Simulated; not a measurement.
Computed results, one entry a study.

### The energy per atom of alpha-Ga (Cmce)

The structure is orthorhombic, space group Cmce (No. 64). Conventional cell: a = 4.425 Å, b = 7.488 Å, c = 4.434 Å, α = 90.00°, β = 90.00°, γ = 90.00°. Ga has 7 Ga at 2.45 to 2.73 Å nearest.

```yaml
method: plane-wave PAW DFT, LDA; relaxation of a reference phase for chemical potentials; PAW set soft_1
program: unnamed code
settings: cutoff 420 eV, 10×10×9 k-mesh, smearing width 0.05 eV, PAW set soft 1
cost: 1 run, 1.7 min in all on 2 threads of Arm Neoverse V2, shared host (the runs of this entry)
volume_per_atom_start_and_end: 19.59 and 18.36 Å³
cell_vectors_at_the_end_lengths: 4.349, 4.349, 4.434 Å
```

The cell shrank by 6.3 % in volume. First to last step the energy falls by 0.065 eV, across changes of basis; the largest move, 0.019 Å, is that of Ga4 and 3 other atoms alike.

[Logs are printed without paths, hosts, clocks, repeated set-up lines and the standing remarks that a program may print on its own settings, such as how far it seeks lower states.]

[Hosts, paths, dates, database ids (printed as entryN), source tags and the programs' standing remarks are cut or masked in the printed files.]
